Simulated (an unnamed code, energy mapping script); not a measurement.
## EuS: J from the energies of magnetic orders

Wanted: the magnetic order of EuS, its couplings and an estimate of its ordering temperature, by PBE+U (6 eV).

Method: PBE with U = 6 eV on Eu f, ortho-atomic projectors; plane waves, U on orthogonalised atomic orbitals unless named otherwise, collinear spin, no spin–orbit coupling, in the unnamed code.

Experimental background.

“Crystal-field mediated electronic transitions of EuS up to 35 GPa” (2022, pmc:8786971) quotes from earlier work for EuS, NaCl-type (B1) (quoted from earlier work): ordering temperature (Curie temperature) 16.2 K [Literature value quoted in the introduction; the same 16.2 K is also printed for EuSe and …].

Report form: the programs' logs are mostly left out.

The database entry behind the starting cell differs from later determinations by our own check (0.1 to 0.3 % short, probably kX units), so it need not match the best structure at ambient conditions.

### 1. The structure

Symmetry: Fm-3m, No. 225, cubic system. Conventional cell: a = 5.957 Å, b = 5.957 Å, c = 5.957 Å, α = 90.00°, β = 90.00°, γ = 90.00°. Nearest to Eu lie 6 S at 2.98 Å. Nearest to S lie 6 Eu at 2.98 Å. Farther neighbours and most contacts between anions are not listed.

A Hubbard U penalises fractional filling of the shell. It raises the cost of virtual hops to the neighbours, so couplings that rest on such hops usually weaken.

### 2. Which atoms carry moments

One run in the crystal's own cell, under PBE with U = 5.4 eV on Eu f, ortho-atomic projectors, shows which elements keep a moment. Transition or f elements with 0.3 μB or more enter the spin model; moments induced on other atoms do not.

input.yaml reads:

```yaml
crystal:
  lattice:
    - [0.0, 2.9785, 2.9785]
    - [2.9785, 0.0, 2.9785]
    - [2.9785, 2.9785, 0.0]
  atoms:
    - { symbol: Eu, position: [0.0, 0.0, 0.0], spin: 7.0 }
    - { symbol: S, position: [0.5, 0.5, 0.5] }
magnetization:
  spin_polarized: true
kpoints:
  mp_grid: { grid: [8, 8, 8] }
hamiltonian:
  xc: pbe
  hubbard:
    sites: [{ species: Eu, l: f, u_eff: 5.4 }]
    projectors: ortho-atomic
scf:
  occupations: { method: fermi_dirac, width: 0.05 }
output:
  eigenvalues: true
```

Launch:

```sh
dft run input.yaml --threads 4 --pin off --max-ram 8192MiB --backend cpu --events-out ev --progress --plain --runs-dir out
```

Elapsed: 2.7 s, on 4 threads of Arm Neoverse V2, shared host; peak memory 0.4 GiB; 7.9 s of CPU time.

Spin moment in the sphere by atom:

```csv
atom,spin moment in the sphere (μB)
Eu1,6.87
S2,-0.06
```

The run ends ferromagnetic; Eu carries the moments.

### 3. One set of occupation matrices for all orders

A corrected shell can settle in several orbital fillings. One parallel run, with an occupation width a fifth wider than the orders use, therefore is to supply the occupation matrices. All orders start from them.

input.yaml, the sections that differ from step 2:

```yaml
hamiltonian:
  xc: pbe
  hubbard:
    sites: [{ species: Eu, l: f, u_eff: 6.0 }]
    projectors: ortho-atomic
scf:
  occupations: { method: fermi_dirac, width: 0.06 }
# crystal, magnetization, kpoints, output: as in step 2
```

The job ended after 3 s (4 threads; peak memory 0.4 GiB; 8.5 s of CPU time).

Read from the output:

```
final state                       : ferromagnetic
electrons in the corrected shells : 6.966 e
largest moment                    : 6.874 μB
```

### 4. Parallel start in cell A (4 atoms)

The parallel order is the zero of energy for this cell and mesh.

input.yaml reads:

```yaml
crystal:
  lattice:
    - [0.0, -2.9785, -2.9785]
    - [0.0, 2.9785, -2.9785]
    - [5.957, 0.0, 0.0]
  atoms:
    - { symbol: Eu, position: [0.5, 0.5, 0.5], spin: 7.0 }
    - { symbol: Eu, position: [0.0, 0.0, 0.0], spin: 7.0 }
    - { symbol: S, position: [0.5, 0.5, 0.0] }
    - { symbol: S, position: [0.0, 0.0, 0.5] }
magnetization:
  spin_polarized: true
kpoints:
  mp_grid: { grid: [6, 6, 5] }
hamiltonian:
  xc: pbe
  hubbard:
    sites:
      - { species: Eu, l: f, u_eff: 6.0 }
      - { site: 0, l: f, u_eff: 6.0, starting_ns: [{ spin: up, occupation_matrix: eu1_major }, { spin: down, occupation_matrix: eu1_minor }] }
      - { site: 1, l: f, u_eff: 6.0, starting_ns: [{ spin: up, occupation_matrix: eu1_major }, { spin: down, occupation_matrix: eu1_minor }] }
    projectors: ortho-atomic
    occupation_matrices:
      eu1_major:
        matrix:
          - [0.992, 0.0, 0.0, 0.0, 0.0, 0.0, 0.0]
          - [0.0, 0.994, 0.0, 0.0, 0.0, 0.001, 0.0]
          - [0.0, 0.0, 0.994, 0.0, 0.0, 0.0, -0.001]
          - [0.0, 0.0, 0.0, 0.995, 0.0, 0.0, 0.0]
          - [0.0, 0.0, 0.0, 0.0, 0.995, 0.0, 0.0]
          - [0.0, 0.001, 0.0, 0.0, 0.0, 0.993, 0.0]
          - [0.0, 0.0, -0.001, 0.0, 0.0, 0.0, 0.993]
      eu1_minor:
        matrix:
          - [0.003, 0.0, 0.0, 0.0, 0.0, 0.0, 0.0]
          - [0.0, 0.002, 0.0, 0.0, 0.0, -0.001, 0.0]
          - [0.0, 0.0, 0.002, 0.0, 0.0, 0.0, 0.001]
          - [0.0, 0.0, 0.0, 0.001, 0.0, 0.0, 0.0]
          - [0.0, 0.0, 0.0, 0.0, 0.001, 0.0, 0.0]
          - [0.0, -0.001, 0.0, 0.0, 0.0, 0.002, 0.0]
          - [0.0, 0.0, 0.001, 0.0, 0.0, 0.0, 0.002]
scf:
  occupations: { method: fermi_dirac, width: 0.05 }
output:
  eigenvalues: true
  write_density: true
  write_potential: true
  elf: true
  volumetric_format: npy
```

It took 7.8 s on 4 threads; peak memory 0.59 GiB; 28 s of CPU time.

Spin moment in the sphere by atom:

```csv
atom,spin moment in the sphere (μB)
Eu1,6.87
Eu2,6.87
S3,-0.06
S4,-0.06
```

The run ends ferromagnetic.

Spin density in the ac plane of the conventional cell at fractional y = 0.000, with atoms of Eu and S within 0.2 Å of it.

Ten even steps from '0' (0 e/Å³) to '9' (15 e/Å³), each cell a mean:
```
72000000000000005
10000000000000001
00000000000000000
00000000000000000
00000000000000000
00000000000000000
00000000100000000
00000002640000000
00000003961000000
00000001320000000
00000000000000000
00000000000000000
00000000000000000
00000000000000000
00000000000000000
31000000000000002
93000000000000017
```
Columns run along a (6.0 Å), rows up along c (6.0 Å), edges of the conventional cell, whose origin can differ from the input's. Atoms in or near the plane, at fractional coordinates: Eu at (0.50, 0.50), Eu at (0.00, 0.00), S at (0.00, 0.50), S at (0.50, 0.00).

ELF in the ac plane of the conventional cell at fractional y = 0.000, with atoms of Eu and S within 0.2 Å of it. It is the smooth field of the valence electrons, not physical close to the nuclei.

Ten even steps from '0' (0.05) to '9' (0.84), each cell a mean:
```
37832797249941685
88611799899940378
65201589999720146
11000234544310001
44310001110001244
99851025653003799
89971168887304999
27972387358615994
06972386038615982
58972278678514997
99961047886203899
87630002331002577
22100011221100112
32000367777510013
87401699999830268
78722798679941587
06832895028941683
```
Columns run along a (6.0 Å), rows up along c (6.0 Å), edges of the conventional cell, whose origin can differ from the input's. Atoms in or near the plane, at fractional coordinates: Eu at (0.50, 0.50), Eu at (0.00, 0.00), S at (0.00, 0.50), S at (0.50, 0.00).

### 5. Order 2: compensated +−, cell A of 4 atoms

This order reverses 8 of the 12 neighbours at 4.21 Å, 0 of the 6 neighbours at 5.96 Å and 16 of the 24 neighbours at 7.30 Å, counted for an average magnetic atom.

input.yaml: that of step 4 with these lines changed.

```diff
@@ -7,3 +7,3 @@
     - { symbol: Eu, position: [0.5, 0.5, 0.5], spin: 7.0 }
-    - { symbol: Eu, position: [0.0, 0.0, 0.0], spin: 7.0 }
+    - { symbol: Eu, position: [0.0, 0.0, 0.0], spin: -7.0 }
     - { symbol: S, position: [0.5, 0.5, 0.0] }
@@ -20,3 +20,3 @@
       - { site: 0, l: f, u_eff: 6.0, starting_ns: [{ spin: up, occupation_matrix: eu1_major }, { spin: down, occupation_matrix: eu1_minor }] }
-      - { site: 1, l: f, u_eff: 6.0, starting_ns: [{ spin: up, occupation_matrix: eu1_major }, { spin: down, occupation_matrix: eu1_minor }] }
+      - { site: 1, l: f, u_eff: 6.0, starting_ns: [{ spin: up, occupation_matrix: eu1_minor }, { spin: down, occupation_matrix: eu1_major }] }
     projectors: ortho-atomic
```

Elapsed: 3.7 s, on 4 threads; peak memory 0.59 GiB; 14 s of CPU time.

Spin moment in the sphere by atom:

```csv
atom,spin moment in the sphere (μB)
Eu1,6.87
Eu2,-6.87
S3,0.02
S4,-0.02
```

The run ends antiferromagnetic, 6.78 meV a magnetic atom above the parallel order of its cell.

Spin density in the ac plane of the conventional cell at fractional y = 0.000, with atoms of Eu and S within 0.2 Å of it.

Values in e/Å³, 9 rows by 16 columns, each cell a mean:
```
 -6  -2   0   0   0   0   0   0   0   0   0   0   0   0  -1  -5
  0   0   0   0   0   0   0   0   0   0   0   0   0   0   0   0
  0   0   0   0   0   0   0   0   0   0   0   0   0   0   0   0
  0   0   0   0   0   0   0   2   3   1   0   0   0   0   0   0
  0   0   0   0   0   0   2   9  12   4   0   0   0   0   0   0
  0   0   0   0   0   0   0   1   1   0   0   0   0   0   0   0
  0   0   0   0   0   0   0   0   0   0   0   0   0   0   0   0
  0   0   0   0   0   0   0   0   0   0   0   0   0   0   0   0
-10  -3   0   0   0   0   0   0   0   0   0   0   0   0  -1  -7
```
Columns run along a (6.0 Å), rows up along c (6.0 Å), edges of the conventional cell, whose origin can differ from the input's. Atoms in or near the plane, at fractional coordinates: Eu at (0.50, 0.50), Eu at (0.00, 0.00), S at (0.00, 0.50), S at (0.50, 0.00).

ELF in the ac plane of the conventional cell at fractional y = 0.000, with atoms of Eu and S within 0.2 Å of it. It is the smooth field of the valence electrons, not physical close to the nuclei.

Ten even steps from '0' (0.05) to '9' (0.85), each cell a mean:
```
37832797249941685
88611799899940378
65201589999720146
11000234544310001
44310001110001244
99851025653003799
89971168887304999
27972387358615994
06972386038615982
58972278678514997
99961047886203899
87630002331002577
22100011221100112
32000367777510013
87401699999830268
78722798679941587
06832895028941683
```
Columns run along a (6.0 Å), rows up along c (6.0 Å), edges of the conventional cell, whose origin can differ from the input's. Atoms in or near the plane, at fractional coordinates: Eu at (0.50, 0.50), Eu at (0.00, 0.00), S at (0.00, 0.50), S at (0.50, 0.00).

### 6. The same order with other settings

The input is changed once more, to see how this run answers a poor choice.

input.yaml: that of step 5 with these lines changed.

```diff
@@ -42,8 +42,4 @@
 scf:
-  occupations: { method: fermi_dirac, width: 0.05 }
+  max_iter: 50
 output:
   eigenvalues: true
-  write_density: true
-  write_potential: true
-  elf: true
-  volumetric_format: npy
```

It took 0.02 s on 4 threads; peak memory 0.024 GiB.

The input was rejected at the start.

The program's message: “Error: YAML parse error: `scf.occupations.method` is required: fixed only where the cell keeps a band gap throughout the run, explicit beside scf.occupations.values (under evaluate: without them), els …”

The change that led to it: scf.occupations = null.

### 7. Run 3 (parallel; cell B, 4 atoms)

A new cell needs its own zero of energy.

This run holds the same structure in another cell (c 5.957 → 7.296 Å, α 90.0 → 73.2°, β 90.0 → 73.2°, γ 90.0 → 60.0°).

input.yaml: that of step 6 with these lines changed.

```diff
@@ -3,9 +3,9 @@
     - [0.0, -2.9785, -2.9785]
-    - [0.0, 2.9785, -2.9785]
-    - [5.957, 0.0, 0.0]
+    - [-2.9785, 0.0, -2.9785]
+    - [2.9785, 2.9785, -5.957]
   atoms:
     - { symbol: Eu, position: [0.5, 0.5, 0.5], spin: 7.0 }
-    - { symbol: Eu, position: [0.0, 0.0, 0.0], spin: -7.0 }
-    - { symbol: S, position: [0.5, 0.5, 0.0] }
-    - { symbol: S, position: [0.0, 0.0, 0.5] }
+    - { symbol: Eu, position: [0.0, 0.0, 0.0], spin: 7.0 }
+    - { symbol: S, position: [0.75, 0.75, 0.75] }
+    - { symbol: S, position: [0.25, 0.25, 0.25] }
 magnetization:
@@ -13,3 +13,3 @@
 kpoints:
-  mp_grid: { grid: [6, 6, 5] }
+  mp_grid: { grid: [7, 7, 7] }
 hamiltonian:
@@ -20,3 +20,3 @@
       - { site: 0, l: f, u_eff: 6.0, starting_ns: [{ spin: up, occupation_matrix: eu1_major }, { spin: down, occupation_matrix: eu1_minor }] }
-      - { site: 1, l: f, u_eff: 6.0, starting_ns: [{ spin: up, occupation_matrix: eu1_minor }, { spin: down, occupation_matrix: eu1_major }] }
+      - { site: 1, l: f, u_eff: 6.0, starting_ns: [{ spin: up, occupation_matrix: eu1_major }, { spin: down, occupation_matrix: eu1_minor }] }
     projectors: ortho-atomic
@@ -42,3 +42,3 @@
 scf:
-  max_iter: 50
+  occupations: { method: fermi_dirac, width: 0.05 }
 output:
```

The job ended after 16 s (4 threads; peak memory 0.91 GiB).

The run ends ferromagnetic. For each magnetic atom its energy differs from the parallel run of the first cell by -0.33 meV, an error that one common reference would have brought in.

### 8. Order 4: compensated +−, cell B of 4 atoms

This order reverses 6 of the 12 neighbours at 4.21 Å, 6 of the 6 neighbours at 5.96 Å and 12 of the 24 neighbours at 7.30 Å, counted for an average magnetic atom.

input.yaml: that of step 7 with these lines changed.

```diff
@@ -7,3 +7,3 @@
     - { symbol: Eu, position: [0.5, 0.5, 0.5], spin: 7.0 }
-    - { symbol: Eu, position: [0.0, 0.0, 0.0], spin: 7.0 }
+    - { symbol: Eu, position: [0.0, 0.0, 0.0], spin: -7.0 }
     - { symbol: S, position: [0.75, 0.75, 0.75] }
@@ -20,3 +20,3 @@
       - { site: 0, l: f, u_eff: 6.0, starting_ns: [{ spin: up, occupation_matrix: eu1_major }, { spin: down, occupation_matrix: eu1_minor }] }
-      - { site: 1, l: f, u_eff: 6.0, starting_ns: [{ spin: up, occupation_matrix: eu1_major }, { spin: down, occupation_matrix: eu1_minor }] }
+      - { site: 1, l: f, u_eff: 6.0, starting_ns: [{ spin: up, occupation_matrix: eu1_minor }, { spin: down, occupation_matrix: eu1_major }] }
     projectors: ortho-atomic
```

Run time: 7.1 s. Hardware: 4 threads; peak memory 0.89 GiB.

The run ends antiferromagnetic, 4.12 meV a magnetic atom above the parallel order of its cell.

### 9. Parallel start in cell C (6 atoms)

input.yaml: that of step 8 with these lines changed.

```diff
@@ -2,10 +2,12 @@
   lattice:
-    - [0.0, -2.9785, -2.9785]
+    - [0.0, 2.9785, 2.9785]
     - [-2.9785, 0.0, -2.9785]
-    - [2.9785, 2.9785, -5.957]
+    - [-5.957, -5.957, 5.957]
   atoms:
-    - { symbol: Eu, position: [0.5, 0.5, 0.5], spin: 7.0 }
-    - { symbol: Eu, position: [0.0, 0.0, 0.0], spin: -7.0 }
-    - { symbol: S, position: [0.75, 0.75, 0.75] }
-    - { symbol: S, position: [0.25, 0.25, 0.25] }
+    - { symbol: Eu, position: [0.0, 0.0, 0.0], spin: 7.0 }
+    - { symbol: Eu, position: [0.333333333, 0.666666667, 0.666666667], spin: 7.0 }
+    - { symbol: Eu, position: [0.666666667, 0.333333333, 0.333333333], spin: 7.0 }
+    - { symbol: S, position: [0.666666667, 0.333333333, 0.833333333] }
+    - { symbol: S, position: [0.0, 0.0, 0.5] }
+    - { symbol: S, position: [0.333333333, 0.666666667, 0.166666667] }
 magnetization:
@@ -13,3 +15,3 @@
 kpoints:
-  mp_grid: { grid: [7, 7, 7] }
+  mp_grid: { grid: [7, 7, 3] }
 hamiltonian:
@@ -20,3 +22,4 @@
       - { site: 0, l: f, u_eff: 6.0, starting_ns: [{ spin: up, occupation_matrix: eu1_major }, { spin: down, occupation_matrix: eu1_minor }] }
-      - { site: 1, l: f, u_eff: 6.0, starting_ns: [{ spin: up, occupation_matrix: eu1_minor }, { spin: down, occupation_matrix: eu1_major }] }
+      - { site: 1, l: f, u_eff: 6.0, starting_ns: [{ spin: up, occupation_matrix: eu1_major }, { spin: down, occupation_matrix: eu1_minor }] }
+      - { site: 2, l: f, u_eff: 6.0, starting_ns: [{ spin: up, occupation_matrix: eu1_major }, { spin: down, occupation_matrix: eu1_minor }] }
     projectors: ortho-atomic
```

It took 20 s on 4 threads; peak memory 0.98 GiB.

The run ends ferromagnetic. For each magnetic atom its energy differs from the parallel run of the first cell by -0.37 meV, an error that one common reference would have brought in.

### 10. Order 6: uncompensated ++−, cell C of 6 atoms

This order reverses 4 of the 12 neighbours at 4.21 Å, 4 of the 6 neighbours at 5.96 Å and 12 of the 24 neighbours at 7.30 Å, counted for an average magnetic atom.

input.yaml: that of step 9 with these lines changed.

```diff
@@ -8,3 +8,3 @@
     - { symbol: Eu, position: [0.333333333, 0.666666667, 0.666666667], spin: 7.0 }
-    - { symbol: Eu, position: [0.666666667, 0.333333333, 0.333333333], spin: 7.0 }
+    - { symbol: Eu, position: [0.666666667, 0.333333333, 0.333333333], spin: -7.0 }
     - { symbol: S, position: [0.666666667, 0.333333333, 0.833333333] }
@@ -23,3 +23,3 @@
       - { site: 1, l: f, u_eff: 6.0, starting_ns: [{ spin: up, occupation_matrix: eu1_major }, { spin: down, occupation_matrix: eu1_minor }] }
-      - { site: 2, l: f, u_eff: 6.0, starting_ns: [{ spin: up, occupation_matrix: eu1_major }, { spin: down, occupation_matrix: eu1_minor }] }
+      - { site: 2, l: f, u_eff: 6.0, starting_ns: [{ spin: up, occupation_matrix: eu1_minor }, { spin: down, occupation_matrix: eu1_major }] }
     projectors: ortho-atomic
```

Wall time 17 s (4 threads); peak memory 1 GiB; 64 s of CPU time.

The run ends ferrimagnetic, 2.79 meV a magnetic atom above the parallel order of its cell.

### 11. Run 7 (parallel; cell D, 6 atoms)

This run holds the same structure in another cell (b 4.212 → 5.957 Å, c 10.318 → 7.296 Å, α 90.0 → 114.1°, β 90.0 → 106.8°, γ 120.0 → 90.0°).

input.yaml: that of step 10 with these lines changed.

```diff
@@ -2,12 +2,12 @@
   lattice:
-    - [0.0, 2.9785, 2.9785]
-    - [-2.9785, 0.0, -2.9785]
-    - [-5.957, -5.957, 5.957]
+    - [0.0, -2.9785, -2.9785]
+    - [-5.957, 0.0, 0.0]
+    - [2.9785, 5.957, -2.9785]
   atoms:
+    - { symbol: Eu, position: [0.666666667, 0.666666667, 0.333333333], spin: 7.0 }
+    - { symbol: Eu, position: [0.333333333, 0.333333333, 0.666666667], spin: 7.0 }
     - { symbol: Eu, position: [0.0, 0.0, 0.0], spin: 7.0 }
-    - { symbol: Eu, position: [0.333333333, 0.666666667, 0.666666667], spin: 7.0 }
-    - { symbol: Eu, position: [0.666666667, 0.333333333, 0.333333333], spin: -7.0 }
-    - { symbol: S, position: [0.666666667, 0.333333333, 0.833333333] }
-    - { symbol: S, position: [0.0, 0.0, 0.5] }
-    - { symbol: S, position: [0.333333333, 0.666666667, 0.166666667] }
+    - { symbol: S, position: [0.666666667, 0.166666667, 0.333333333] }
+    - { symbol: S, position: [0.333333333, 0.833333333, 0.666666667] }
+    - { symbol: S, position: [0.0, 0.5, 0.0] }
 magnetization:
@@ -15,3 +15,3 @@
 kpoints:
-  mp_grid: { grid: [7, 7, 3] }
+  mp_grid: { grid: [7, 7, 7] }
 hamiltonian:
@@ -23,3 +23,3 @@
       - { site: 1, l: f, u_eff: 6.0, starting_ns: [{ spin: up, occupation_matrix: eu1_major }, { spin: down, occupation_matrix: eu1_minor }] }
-      - { site: 2, l: f, u_eff: 6.0, starting_ns: [{ spin: up, occupation_matrix: eu1_minor }, { spin: down, occupation_matrix: eu1_major }] }
+      - { site: 2, l: f, u_eff: 6.0, starting_ns: [{ spin: up, occupation_matrix: eu1_major }, { spin: down, occupation_matrix: eu1_minor }] }
     projectors: ortho-atomic
```

Wall time 57 s (4 threads); peak memory 1.6 GiB.

The run ends ferromagnetic. For each magnetic atom its energy differs from the parallel run of the first cell by -0.44 meV, an error that one common reference would have brought in.

### 12. Uncompensated ++− start in cell D (6 atoms)

This order reverses 6.67 of the 12 neighbours at 4.21 Å, 2.67 of the 6 neighbours at 5.96 Å and 8 of the 24 neighbours at 7.30 Å, counted for an average magnetic atom.

input.yaml: that of step 11 with these lines changed.

```diff
@@ -8,3 +8,3 @@
     - { symbol: Eu, position: [0.333333333, 0.333333333, 0.666666667], spin: 7.0 }
-    - { symbol: Eu, position: [0.0, 0.0, 0.0], spin: 7.0 }
+    - { symbol: Eu, position: [0.0, 0.0, 0.0], spin: -7.0 }
     - { symbol: S, position: [0.666666667, 0.166666667, 0.333333333] }
@@ -23,3 +23,3 @@
       - { site: 1, l: f, u_eff: 6.0, starting_ns: [{ spin: up, occupation_matrix: eu1_major }, { spin: down, occupation_matrix: eu1_minor }] }
-      - { site: 2, l: f, u_eff: 6.0, starting_ns: [{ spin: up, occupation_matrix: eu1_major }, { spin: down, occupation_matrix: eu1_minor }] }
+      - { site: 2, l: f, u_eff: 6.0, starting_ns: [{ spin: up, occupation_matrix: eu1_minor }, { spin: down, occupation_matrix: eu1_major }] }
     projectors: ortho-atomic
```

Elapsed: 39 s, on 4 threads; peak memory 1.7 GiB.

The run ends ferrimagnetic, 5.31 meV a magnetic atom above the parallel order of its cell.

(Continued in part 2 of 2.)

[Logs and program files are shortened in this print: banners, set-up blocks, solver, clock and traceback lines can be left out without a mark of their own.]

[Logs are printed without paths, hosts, clocks, repeated set-up lines and the standing remarks that a program may print on its own settings, such as how far it seeks lower states.]

[Hosts, paths, dates, database ids (printed as entryN), source tags and the programs' standing remarks are cut or masked in the printed files.]

[Where a cell is said to come from a database of computed structures, the database is the Materials Project.]
